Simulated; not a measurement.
# Charge state −1 of Ca_Li in LiF (Fm-3m)

Wanted: the geometry of Ca_Li at charge −1 in LiF (Fm-3m), and the states that it brings. We take a cell of 54 host atoms with 1 Li taken out and 1 Ca put in.

Calculated with an electronic-structure code; plane-wave PAW DFT, PBEsol; relaxation and single points of a defect supercell at fixed charge in a uniform background.

## Step 1: Starting point

The cell holds 54 atoms: 26 Li, 27 F and 1 Ca. Cell: a = 8.499 Å, b = 8.499 Å, c = 8.499 Å, α = 60.0°, β = 60.0°, γ = 60.0°. It derives from LiF (space group Fm-3m). Nearest the centre at fractional (0.667, 0.667, 0.333): Ca51 at 0.00 Å, F28 at 2.00 Å, F34 at 2.00 Å, F32 at 2.00 Å, F44 at 2.00 Å, F46 at 2.00 Å, F50 at 2.00 Å, Li13 at 2.83 Å. The cell carries charge −1.

The host's dielectric constants go in as inputs: 2.09 for the electrons alone, 9.46 with the ions, from a response run on this crystal (DFPT, PBEsol) at that run's own cell.

The cell's shortest repeat is 8.5 Å.

## Step 2: Geometry, PBEsol

Random displacements of about 0.05 Å break the site symmetry at the start, so that the relaxation can reach a distorted minimum if there is one. Forces are taken at one point at (¼, ¼, ¼). The cell holds 1 electron more than the neutral one, with a uniform background that keeps it neutral on the whole.

The input, qm1.relax/input.yaml:

```yaml
crystal:
  lattice:
    - [0.0, 6.00988155, 6.00988155]
    - [6.00988155, 0.0, 6.00988155]
    - [6.00988155, 6.00988155, 0.0]
  atoms:
    - { symbol: Li, position: [0.0, 0.0, 0.0] }
    - { symbol: F, position: [0.16666667, 0.16666667, 0.16666667] }
    - { symbol: Li, position: [0.0, 0.0, 0.33333333] }
    - { symbol: F, position: [0.16666667, 0.16666667, 0.5] }
    - { symbol: Li, position: [0.0, 0.0, 0.66666667] }
    - { symbol: F, position: [0.16666667, 0.16666667, 0.83333333] }
    - { symbol: Li, position: [0.0, 0.33333333, 0.0] }
    - { symbol: F, position: [0.16666667, 0.5, 0.16666667] }
    - { symbol: Li, position: [0.0, 0.33333333, 0.33333333] }
    - { symbol: F, position: [0.16666667, 0.5, 0.5] }
    - { symbol: Li, position: [0.0, 0.33333333, 0.66666667] }
    - { symbol: F, position: [0.16666667, 0.5, 0.83333333] }
    - { symbol: Li, position: [0.0, 0.66666667, 0.0] }
    - { symbol: F, position: [0.16666667, 0.83333333, 0.16666667] }
    - { symbol: Li, position: [0.0, 0.66666667, 0.33333333] }
    - { symbol: F, position: [0.16666667, 0.83333333, 0.5] }
    - { symbol: Li, position: [0.0, 0.66666667, 0.66666667] }
    - { symbol: F, position: [0.16666667, 0.83333333, 0.83333333] }
    - { symbol: Li, position: [0.33333333, 0.0, 0.0] }
    - { symbol: F, position: [0.5, 0.16666667, 0.16666667] }
    - { symbol: Li, position: [0.33333333, 0.0, 0.33333333] }
    - { symbol: F, position: [0.5, 0.16666667, 0.5] }
    - { symbol: Li, position: [0.33333333, 0.0, 0.66666667] }
    - { symbol: F, position: [0.5, 0.16666667, 0.83333333] }
    - { symbol: Li, position: [0.33333333, 0.33333333, 0.0] }
    - { symbol: F, position: [0.5, 0.5, 0.16666667] }
    - { symbol: Li, position: [0.33333333, 0.33333333, 0.33333333] }
    - { symbol: F, position: [0.5, 0.5, 0.5] }
    - { symbol: Li, position: [0.33333333, 0.33333333, 0.66666667] }
    - { symbol: F, position: [0.5, 0.5, 0.83333333] }
    - { symbol: Li, position: [0.33333333, 0.66666667, 0.0] }
    - { symbol: F, position: [0.5, 0.83333333, 0.16666667] }
    - { symbol: Li, position: [0.33333333, 0.66666667, 0.33333333] }
    - { symbol: F, position: [0.5, 0.83333333, 0.5] }
    - { symbol: Li, position: [0.33333333, 0.66666667, 0.66666667] }
    - { symbol: F, position: [0.5, 0.83333333, 0.83333333] }
    - { symbol: Li, position: [0.66666667, 0.0, 0.0] }
    - { symbol: F, position: [0.83333333, 0.16666667, 0.16666667] }
    - { symbol: Li, position: [0.66666667, 0.0, 0.33333333] }
    - { symbol: F, position: [0.83333333, 0.16666667, 0.5] }
    - { symbol: Li, position: [0.66666667, 0.0, 0.66666667] }
    - { symbol: F, position: [0.83333333, 0.16666667, 0.83333333] }
    - { symbol: Li, position: [0.66666667, 0.33333333, 0.0] }
    - { symbol: F, position: [0.83333333, 0.5, 0.16666667] }
    - { symbol: Li, position: [0.66666667, 0.33333333, 0.33333333] }
    - { symbol: F, position: [0.83333333, 0.5, 0.5] }
    - { symbol: Li, position: [0.66666667, 0.33333333, 0.66666667] }
    - { symbol: F, position: [0.83333333, 0.5, 0.83333333] }
    - { symbol: Li, position: [0.66666667, 0.66666667, 0.0] }
    - { symbol: F, position: [0.83333333, 0.83333333, 0.16666667] }
    - { symbol: Ca, position: [0.66666667, 0.66666667, 0.33333333] }
    - { symbol: F, position: [0.83333333, 0.83333333, 0.5] }
    - { symbol: Li, position: [0.66666667, 0.66666667, 0.66666667] }
    - { symbol: F, position: [0.83333333, 0.83333333, 0.83333333] }
  host:
    repeats: [3, 3, 3]
    atoms:
      - { symbol: Li, position: [0.0, 0.0, 0.0] }
      - { symbol: F, position: [0.5, 0.5, 0.5] }
total_charge: -1
basis:
  ecutwfc: 420
  xc_grid: 2
hamiltonian:
  xc: pbesol
  pseudopotentials: { kind: paw, paw: { folder: soft_1 }, xc_functional: pbe }
kpoints:
  mp_grid: { grid: [1, 1, 1], shift: [0.25, 0.25, 0.25] }
scf:
  occupations: { method: fixed }
  max_iter: 80
output:
  forces: true
  charged_corrections:
    epsilon: 2.09
    static_epsilon: 9.46
    defect_position: [0.666667, 0.666667, 0.333333]
relax:
  f_tol: 0.02
  max_steps: 80
  random_displacement: { amplitude: 0.05, seed: 8675 }
checkpoint:
  write: "../qm1.relax.run"
  compress: false
  write_wavefunctions: true
  write_every: 100000
```

Started as:

```console
$ dft run input.yaml --threads 4 --pin off --max-ram 7536MiB --backend cpu --events-out ev --progress --plain --runs-dir out
```

Numbers of over 12 decimals in the logs are rounded to 6 here.

Output:

```text
[... repeated set-up lines and file paths are left out, and long positions are rounded to six places ...]
Engine: dft, aarch64-unknown-linux-gnu
Pseudopotentials: kind: paw
Pseudopotential: Li, paw, valence charge 3, recommended cutoff 420 eV (normal), soft_1/Li.paw
Pseudopotential: F, paw, valence charge 7, recommended cutoff 420 eV (normal), soft_1/F.paw
Pseudopotential: Ca, paw, valence charge 10, recommended cutoff 420 eV (normal), soft_1/Ca.paw
Functional definition: PBEsol
  exchange = pbesol_x
  correlation = pbesol_c
Crystal: 54 atoms, lattice volume = 434.138 Å³
Basis set: ecut = 420 eV, 8441 PW (Γ), exchange–correlation on 120×120×120 points (8 copies of the dense FFT grid, shifted against one another)
Bands: 193, of which v1, the nominal top of the filled ones, is band 139 counted from 1 (138 counted from 0)
Symmetry: 1 space group operations
k-points: 1
Non-local potential: Li, projectors of the file, l = 0: 3, l = 1: 2, l = 2: 1
Non-local potential: F, projectors of the file, l = 0: 2, l = 1: 2, l = 2: 1
Non-local potential: Ca, projectors of the file, l = 0: 3, l = 1: 2, l = 2: 2
PAW form: soft (Blöchl's): semilocal exchange-correlation on the pseudo side does not see the compensation charge
PAW frozen core: F, regenerated for the run's functional, and the local potential with it (the file was generated under x = pbe(κ = 0.804, μ = 0.219515), c = pbe(β = 0.066725))
PAW frozen core: Ca, regenerated for the run's functional, and the local potential with it (the file was generated under x = pbe(κ = 0.804, μ = 0.219515), c = pbe(β = 0.066725))
PAW one-centre angular grid: Li, 110 points (default); XC on 64 Gauss nodes
PAW one-centre angular grid: F, 110 points (default); XC on 64 Gauss nodes
PAW one-centre angular grid: Ca, 110 points (default); XC on 64 Gauss nodes
Initial density: superposition of atomic densities (chi_scale 0.1, normalization cell, long waves kept (reshape's long-wave potential 0.31 eV rms))
Initial wavefunctions: pseudopotential atomic-orbital guess
Functional: x = pbesol(κ = 0.804, μ = 0.123457), c = pbesol(β = 0.046)
SCF iter   1: F=—  HF=-28768.775334 eV  |F-HF|=—  |Δ(HF+E_count)|=         —  Δρ=1.16e-1  dr2=9.10e1  ethr=3.10e-3  ⟨swp⟩=6.0  Hψ=793  notcnv=0  defer=52
preconditioner: auto → Resta (q_TF=auto, 2.533 Å⁻¹)  ε∞=2.9  [insulator: Δε(μ)=0.048 eV  Ē_g=19.126 eV  n_scr=112 (ndim 8)  ℏωp=26.3 eV  f_vac=0.000  ε∞_Penn≈2.9]
SCF iter   2: F=—  HF=-28751.610406 eV  |F-HF|=—  |Δ(HF+E_count)|=    1.72e1  Δρ=4.59e-2  dr2=5.12e0  ethr=3.10e-3  ⟨swp⟩=7.0  Hψ=434  notcnv=0  defer=51
SCF iter   3: F=—  HF=-28750.784200 eV  |F-HF|=—  |Δ(HF+E_count)|=   8.26e-1  Δρ=2.23e-2  dr2=1.29e0  ethr=1.84e-3  ⟨swp⟩=5.0  Hψ=326  notcnv=0  defer=52
SCF iter   4: F=—  HF=-28750.783145 eV  |F-HF|=—  |Δ(HF+E_count)|=   1.06e-3  Δρ=9.50e-3  dr2=2.45e-1  ethr=4.65e-4  ⟨swp⟩=7.0  Hψ=355  notcnv=0  defer=52
SCF iter   5: F=—  HF=-28750.744220 eV  |F-HF|=—  |Δ(HF+E_count)|=   3.89e-2  Δρ=2.46e-3  dr2=3.13e-2  ethr=8.80e-5  ⟨swp⟩=4.0  Hψ=319  notcnv=0  defer=52
SCF iter   6: F=—  HF=-28750.735951 eV  |F-HF|=—  |Δ(HF+E_count)|=   8.27e-3  Δρ=9.53e-4  dr2=2.71e-3  ethr=1.12e-5  ⟨swp⟩=7.0  Hψ=275  notcnv=0  defer=52
SCF iter   7: F=—  HF=-28750.735884 eV  |F-HF|=—  |Δ(HF+E_count)|=   6.70e-5  Δρ=3.72e-4  dr2=6.34e-4  ethr=9.73e-7  ⟨swp⟩=2.0  Hψ=307  notcnv=0  defer=52
SCF iter   8: F=—  HF=-28750.735726 eV  |F-HF|=—  |Δ(HF+E_count)|=   1.58e-4  Δρ=7.56e-5  dr2=3.84e-5  ethr=2.28e-7  ⟨swp⟩=3.0  Hψ=265  notcnv=0  defer=52
SCF iter   9: F=-28750.735713 eV  HF=-28750.735718 eV  |F-HF|=4.91e-6  |Δ(HF+E_count)|=   8.15e-6  Δρ=3.12e-5  dr2=5.77e-6  ethr=3.60e-9  ⟨swp⟩=8.0  Hψ=538  notcnv=0
SCF 1 converged in 9 iterations: F = -28750.735713 eV  dr2 = 5.77e-6
  greatest PAW one-centre occupation: 1.000 electrons in one spin orbital (limit 2), on the Li atom at site 44 (counted from 0), in its partial waves of l = 0
relax step   1: F+E_penalty+E_count = -28750.73571294 eV  Δ(F+E_penalty+E_count) = +0.000e0 eV  max|allowed force component| = 3.493e0 eV/Å  Δτ_max = 0.0000 Å  (9 SCF iters, dr2 threshold 1.00e-5 eV, accepted)
[... the SCF cycles and remarks between the steps are left out from here to the last step ...]
relax step   2: F+E_penalty+E_count = -28752.14516404 eV  Δ(F+E_penalty+E_count) = -1.409e0 eV  max|allowed force component| = 1.567e0 eV/Å  Δτ_max = 0.1017 Å  (5 SCF iters, dr2 threshold 1.00e-4 eV, accepted)
relax step   3: F+E_penalty+E_count = -28753.03557564 eV  Δ(F+E_penalty+E_count) = -8.904e-1 eV  max|allowed force component| = 4.638e-1 eV/Å  Δτ_max = 0.2000 Å  (6 SCF iters, dr2 threshold 1.00e-4 eV, accepted)
relax step   4: F+E_penalty+E_count = -28753.12680047 eV  Δ(F+E_penalty+E_count) = -9.122e-2 eV  max|allowed force component| = 6.534e-1 eV/Å  Δτ_max = 0.1951 Å  (7 SCF iters, dr2 threshold 1.88e-5 eV, accepted)
relax step   5: F+E_penalty+E_count = -28753.28752670 eV  Δ(F+E_penalty+E_count) = -1.607e-1 eV  max|allowed force component| = 1.699e-1 eV/Å  Δτ_max = 0.0873 Å  (5 SCF iters, dr2 threshold 3.74e-5 eV, accepted)
relax step   6: F+E_penalty+E_count = -28753.18521609 eV  Δ(F+E_penalty+E_count) = +1.023e-1 eV  max|allowed force component| = 5.130e-1 eV/Å  Δτ_max = 0.2000 Å  (8 SCF iters, dr2 threshold 1.95e-6 eV, rejected (line search))
relax step   7: F+E_penalty+E_count = -28753.34483486 eV  Δ(F+E_penalty+E_count) = -5.731e-2 eV  max|allowed force component| = 1.097e-1 eV/Å  Δτ_max = 0.1000 Å  (8 SCF iters, accepted)
relax step   8: F+E_penalty+E_count = -28753.36653229 eV  Δ(F+E_penalty+E_count) = -2.170e-2 eV  max|allowed force component| = 9.992e-2 eV/Å  Δτ_max = 0.1000 Å  (8 SCF iters, dr2 threshold 8.13e-7 eV, accepted)
relax step   9: F+E_penalty+E_count = -28753.37252018 eV  Δ(F+E_penalty+E_count) = -5.988e-3 eV  max|allowed force component| = 2.008e-1 eV/Å  Δτ_max = 0.0899 Å  (7 SCF iters, dr2 threshold 4.16e-6 eV, accepted)
relax step  10: F+E_penalty+E_count = -28753.39228854 eV  Δ(F+E_penalty+E_count) = -1.977e-2 eV  max|allowed force component| = 7.376e-2 eV/Å  Δτ_max = 0.0474 Å  (5 SCF iters, dr2 threshold 3.34e-5 eV, accepted)
relax step  11: F+E_penalty+E_count = -28753.39947423 eV  Δ(F+E_penalty+E_count) = -7.186e-3 eV  max|allowed force component| = 4.765e-2 eV/Å  Δτ_max = 0.0423 Å  (7 SCF iters, dr2 threshold 7.34e-7 eV, accepted)
relax step  12: F+E_penalty+E_count = -28753.40163287 eV  Δ(F+E_penalty+E_count) = -2.159e-3 eV  max|allowed force component| = 2.204e-2 eV/Å  Δτ_max = 0.0215 Å  (6 SCF iters, accepted)
relax step  13: F+E_penalty+E_count = -28753.40263867 eV  Δ(F+E_penalty+E_count) = -1.006e-3 eV  max|allowed force component| = 4.326e-2 eV/Å  Δτ_max = 0.0318 Å  (7 SCF iters, accepted)
relax step  14: F+E_penalty+E_count = -28753.40208430 eV  Δ(F+E_penalty+E_count) = +5.544e-4 eV  max|allowed force component| = 5.559e-2 eV/Å  Δτ_max = 0.1226 Å  (8 SCF iters, dr2 threshold 4.00e-7 eV, rejected (line search))
relax step  15: F+E_penalty+E_count = -28753.40610290 eV  Δ(F+E_penalty+E_count) = -3.464e-3 eV  max|allowed force component| = 2.664e-2 eV/Å  Δτ_max = 0.0613 Å  (7 SCF iters, accepted)
relax step  16: F+E_penalty+E_count = -28753.40526529 eV  Δ(F+E_penalty+E_count) = +8.376e-4 eV  max|allowed force component| = 7.640e-2 eV/Å  Δτ_max = 0.0975 Å  (8 SCF iters, rejected (line search))
relax step  17: F+E_penalty+E_count = -28753.40770716 eV  Δ(F+E_penalty+E_count) = -1.604e-3 eV  max|allowed force component| = 2.306e-2 eV/Å  Δτ_max = 0.0318 Å  (7 SCF iters, accepted)
relax step  18: F+E_penalty+E_count = -28753.40771964 eV  Δ(F+E_penalty+E_count) = -1.248e-5 eV  max|allowed force component| = 3.305e-2 eV/Å  Δτ_max = 0.0040 Å  (5 SCF iters, accepted)
relax step  19: F+E_penalty+E_count = -28753.40740756 eV  Δ(F+E_penalty+E_count) = +3.121e-4 eV  max|allowed force component| = 2.342e-2 eV/Å  Δτ_max = 0.0449 Å  (6 SCF iters, dr2 threshold 8.18e-7 eV, rejected (line search))
SCF iter   1: F=—  HF=-28753.405894 eV  |F-HF|=—  |Δ(HF+E_count)|=         —  Δρ=1.63e-3  dr2=7.30e-3  ethr=2.14e-5  ⟨swp⟩=5.0  Hψ=340  notcnv=0  defer=52
SCF iter   2: F=—  HF=-28753.407074 eV  |F-HF|=—  |Δ(HF+E_count)|=   1.18e-3  Δρ=8.60e-4  dr2=1.63e-3  ethr=2.63e-6  ⟨swp⟩=2.0  Hψ=205  notcnv=0  defer=52
SCF iter   3: F=—  HF=-28753.407775 eV  |F-HF|=—  |Δ(HF+E_count)|=   7.00e-4  Δρ=2.69e-4  dr2=2.12e-4  ethr=5.86e-7  ⟨swp⟩=2.0  Hψ=262  notcnv=0  defer=52
SCF iter   4: F=—  HF=-28753.407744 eV  |F-HF|=—  |Δ(HF+E_count)|=   3.07e-5  Δρ=5.67e-5  dr2=1.06e-5  ethr=7.61e-8  ⟨swp⟩=2.0  Hψ=259  notcnv=0  defer=49
SCF iter   5: F=—  HF=-28753.408187 eV  |F-HF|=—  |Δ(HF+E_count)|=   4.43e-4  Δρ=1.80e-5  dr2=9.45e-7  ethr=3.80e-9  ⟨swp⟩=2.0  Hψ=260  notcnv=0  defer=49
SCF iter   6: F=—  HF=-28753.408187 eV  |F-HF|=—  |Δ(HF+E_count)|=   8.25e-7  Δρ=7.04e-6  dr2=1.29e-7  ethr=3.40e-10  ⟨swp⟩=2.0  Hψ=262  notcnv=0  defer=49
SCF iter   7: F=-28753.408187 eV  HF=-28753.408187 eV  |F-HF|=5.53e-9  |Δ(HF+E_count)|=   2.27e-8  Δρ=2.52e-6  dr2=1.62e-8  ethr=3.60e-11  ⟨swp⟩=4.0  Hψ=455  notcnv=0
SCF 20 converged in 7 iterations: F = -28753.408187 eV  dr2 = 1.62e-8
relax step  20: F+E_penalty+E_count = -28753.40818748 eV  Δ(F+E_penalty+E_count) = -4.678e-4 eV  max|allowed force component| = 7.596e-3 eV/Å  Δτ_max = 0.0206 Å  (7 SCF iters, accepted)
NSCF: frozen V_eff on 1 k-points
the band table was solved once a step of the walk had ended and its energy, with any forces and stress, was formed, with the checks that follow a solve (922 applications of the Hamiltonian). They found nothing against the state; [...]
SCF converged after 7 iterations
Free energy (F): -28753.408187 eV
Harris-Foulkes:  -28753.408187 eV  (|F-HF|=5.53e-9)
Internal energy: -28753.408187 eV  (E = F + TS)
E sigma→0 (E₀):  -28753.408187 eV
Fermi energy:    9.772835 eV
--- Per-component energies (eV) ---
  E_band       = -3081.144090
  E_kinetic    = 6101.500870
  E_local      = -18009.150851  (includes V_loc(G=0)·N_el)
  E_nonlocal   = 1957.502886
  E_hartree    = 6251.926456
  E_xc         = -2450.366269
  E_vxc        = -3160.760276  (∫ρ·V_xc dr)
  E_paw        = -6790.074504  (= ΣΔE_a)
  E_vpaw       = -2474.111516  (= ΣTr[D̂ρ^β])
  E_aug_tail   = 0.025886  (compensation charges beyond the density's cutoff)
  E_ewald      = -15816.037408
  E_core_change = 1.264746  (= ΣΔE_core)
  E_smearing   = -0.000000  (= −TS)
  E_closure    = 0.000000  (closes the sum)
  E_deformation_potential = -16.405001  (in the stress; not in F)
  Σ components = -28753.408187   (vs F -28753.408187, Δ=0.00e0)
--- Forces (eV/Å), atoms counted from 1 ---
  atom   1  Li    -0.00081646    -0.00073589    -0.00023928
  atom   2  F      0.00061690     0.00044875    -0.00127608
  [... 25 atoms left out ...]
  atom  28  F     -0.00549622    -0.00550398    -0.00184908
  [... 3 atoms left out ...]
  atom  32  F      0.00094967     0.00065505    -0.00305911
  [... 1 atom left out ...]
  atom  34  F      0.00035998    -0.00403393     0.00700810
  atom  35  Li     0.00262629     0.00175246    -0.00252066
  [... 8 atoms left out ...]
  atom  44  F      0.00079173     0.00156699    -0.00299063
  [... 1 atom left out ...]
  atom  46  F     -0.00472912     0.00105147     0.00759601
  atom  47  Li     0.00238012     0.00244653    -0.00272942
  [... 2 atoms left out ...]
  atom  50  F      0.00265119     0.00273009    -0.00316154
  atom  51  Ca     0.00042754    -0.00163469     0.00277385
  [... 1 atom left out ...]
  atom  53  Li     0.00012596     0.00023886    -0.00164511
  [... 1 atom left out ...]
  max |Σ_I F_I| component: 3.57e-5 eV/Å
--- Charged-cell corrections in eV (Makov–Payne, q = -1.000 e, ε = 9.460) ---
  F (periodic)     = -28753.408187  (uncorrected; the corrections below are reported, never added to it)
  E_corr1          = +0.290309  (monopole, q²α_M/2εL)
  F Makov-Payne    = -28753.117878  (F + E_corr1; no measured alignment; for a localised charge, not one spread in a band: unchecked)
  no potential alignment in this run, which stands beside a crystal: run the host's input off dft write-host-input, and read the two finished runs by dft place-levels (neither reads a slab, a wire or a sheet, whose cell leaves a vacuum)
--- Band table (eV) ---
  k-point 0: bands = ["-38.9275", "-38.9008", "-38.8864", "-38.8839", [... 185 left out ...] "18.7794", "18.8955", "18.9116", "19.1049"]
--- Relaxed structure (20 steps of the walk, 16 accepted, 0 SCFs on fresh bases) ---
  F+E_penalty+E_count = -28753.40818748 eV   max|allowed force component| = 7.596e-3 eV/Å
  atoms:
    - { symbol: Li, position: [0.003867, 0.002763, -0.006208] }
    - { symbol: F, position: [0.166165, 0.165032, 0.165730] }
    [... 25 atoms left out ...]
    - { symbol: F, position: [0.485338, 0.484209, 0.453521] }
    [... 3 atoms left out ...]
    - { symbol: F, position: [0.479175, 0.846070, 0.160448] }
    [... 1 atom left out ...]
    - { symbol: F, position: [0.491364, 0.893826, 0.470285] }
    - { symbol: Li, position: [0.326237, 0.644996, 0.714941] }
    [... 8 atoms left out ...]
    - { symbol: F, position: [0.847183, 0.478041, 0.160433] }
    [... 1 atom left out ...]
    - { symbol: F, position: [0.894982, 0.490236, 0.470252] }
    - { symbol: Li, position: [0.646024, 0.325184, 0.715047] }
    [... 2 atoms left out ...]
    - { symbol: F, position: [0.846626, 0.845508, 0.161141] }
    - { symbol: Ca, position: [0.653667, 0.652493, 0.366037] }
    [... 1 atom left out ...]
    - { symbol: Li, position: [0.669239, 0.668168, 0.681434] }
    [... 1 atom left out ...]
```

It took 55 s on 4 threads of Arm Neoverse V2, shared host; peak memory 0.81 GiB.

Relaxation path:

```
step  energy less that of the first step (eV)  largest force component (eV/Å)
   1                                   0.0000                          3.4925
   2                                  -1.4095                          1.5673
   3                                  -2.2999                          0.4638
   4                                  -2.3911                          0.6534
   5                                  -2.5518                          0.1699
   6                                  -2.4495                          0.5130
   7                                  -2.6091                          0.1097
   8                                  -2.6308                          0.0999
   9                                  -2.6368                          0.2008
  10                                  -2.6566                          0.0738
  11                                  -2.6638                          0.0477
  12                                  -2.6659                          0.0220
  13                                  -2.6669                          0.0433
  14                                  -2.6664                          0.0556
  15                                  -2.6704                          0.0266
  16                                  -2.6696                          0.0764
  17                                  -2.6720                          0.0231
  18                                  -2.6720                          0.0330
  19                                  -2.6717                          0.0234
  20                                  -2.6725                          0.0076
```

Relaxation steps 6, 14, 16, 19 were tried and not accepted.

The atoms that moved most (Å, from the sites as typed, ahead of the random displacement, the mean shift of all atoms taken out):

```
atom      dx      dy      dz  length
 F28  -0.372  -0.371  -0.182   0.556
 F46  -0.235   0.188   0.313   0.434
 F34   0.188  -0.235   0.313   0.434
 F30   0.190   0.189  -0.301   0.403
Li47   0.244   0.163  -0.172   0.340
Li35   0.163   0.243  -0.172   0.339
Ca51   0.114   0.114  -0.162   0.229
 F44  -0.167   0.042  -0.047   0.178
```

The largest force component ends at 0.0076 eV/Å, within the tolerance of 0.02 eV/Å. The energy fell by 2.67 eV, counted from the randomly displaced start.

Neighbours of Ca51 at the end:

```
atom  distance (Å)
 F28         2.136
 F46         2.159
 F34         2.159
 F44         2.288
 F32         2.288
 F50         2.322
Li53         2.820
Li47         2.877
Li35         2.877
 Li9         2.928
Li21         2.928
Li45         2.929
Li33         2.929
```

(Part 1 of 2 ends here.)

[Logs are printed without paths, hosts, clocks, repeated set-up lines and the standing remarks that a program may print on its own settings, such as how far it seeks lower states.]

[Hosts, paths, dates, database ids (printed as entryN), source tags and the programs' standing remarks are cut or masked in the printed files.]

[A defect's name tells the site on which it was built; relaxed atoms can leave that site.]

[For some hosts the program warned that the k-mesh of the response run may be too coarse for force constants and the static dielectric constant; such warnings are not shown here.]
